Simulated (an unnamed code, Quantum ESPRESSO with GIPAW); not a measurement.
# From a shielding tensor to span, skew and asymmetry: 17O in BaO2

A GIPAW calculation (PBEsol, plane-wave PAW, Quantum ESPRESSO with GIPAW in a patched development version; no macroscopic shape term) gives this shielding tensor, in ppm and Cartesian axes, for one O site of BaO2 (atom 2; bound to OBa4; site symmetry m2m):

```
   -151.49        0.00        0.00
      0.00       15.42        0.00
      0.00        0.00     -126.96
```

The cell is the Cmmm form of a database entry, atoms relaxed, static and at 0 K, with no spin-orbit coupling beside its heavy atoms.

**Task.** Find the isotropic shielding, the principal values, span and skew, and the reduced anisotropy and asymmetry.

1. The isotropic value is a third of the trace: (-151.49 + 15.42 − 126.96) / 3 = -87.7 ppm.

2. Line positions depend to first order on the symmetric part alone, (σ + σᵀ)/2, which here differs from the tensor by rounding at most. Less the isotropic value it is

```
    -63.81        0.00        0.00
      0.00      103.10        0.00
      0.00        0.00      -39.28
```

3. For this traceless matrix D, let p = tr(D²)/6 = 2707 and q = det(D)/2 = 129221. With φ = arccos(q / p^(3/2)) / 3 = 7.82°, the eigenvalues are 2√p cos(φ + 120°·m): 103.1, -39.3 and -63.8. So σ11 = -151.5, σ22 = -127.0 and σ33 = 15.4 ppm.

4. Span Ω = σ33 − σ11 = 166.9 ppm. Skew κ = 3(σ_iso − σ22)/Ω = 0.71.

5. In the Haeberlen order, zz is the value farthest from σ_iso (15.4), yy the nearest (-127.0). The reduced anisotropy is σ_zz − σ_iso = 103.1 ppm and η = (σ_yy − σ_xx)/(σ_zz − σ_iso) = 0.24.

6. From the shielding alone, a static powder pattern of a rigid site is 166.9 ppm wide, with its peak 142.4 ppm from the most shielded edge; the quadrupolar coupling of this nucleus reshapes it and can swamp it.

Measured cost of this study's runs, whether or not they are used above (PBEsol, BaO2, 3 atoms, k-mesh 5×5×5, cutoff 55 Ry), all on 2 MPI ranks of Arm Neoverse N1, shared host:

| program | run | wall time |
| --- | --- | --- |
| Quantum ESPRESSO's pw.x | SCF | 2 min |
| Quantum ESPRESSO's gipaw.x | NMR shieldings | 7.5 min |

Each time is that of one step. Some steps read the files of earlier runs, which need not all be listed here.

[Banner, clock, file and message-heading lines were taken out of the pw.x and gipaw.x logs.]

[Logs are printed without paths, hosts, clocks, repeated set-up lines and the standing remarks that a program may print on its own settings, such as how far it seeks lower states.]

[Hosts, paths, dates, database ids (printed as entryN), source tags and the programs' standing remarks are cut or masked in the printed files.]

[This study's Quantum ESPRESSO runs used a patched development version (8.0dev).]
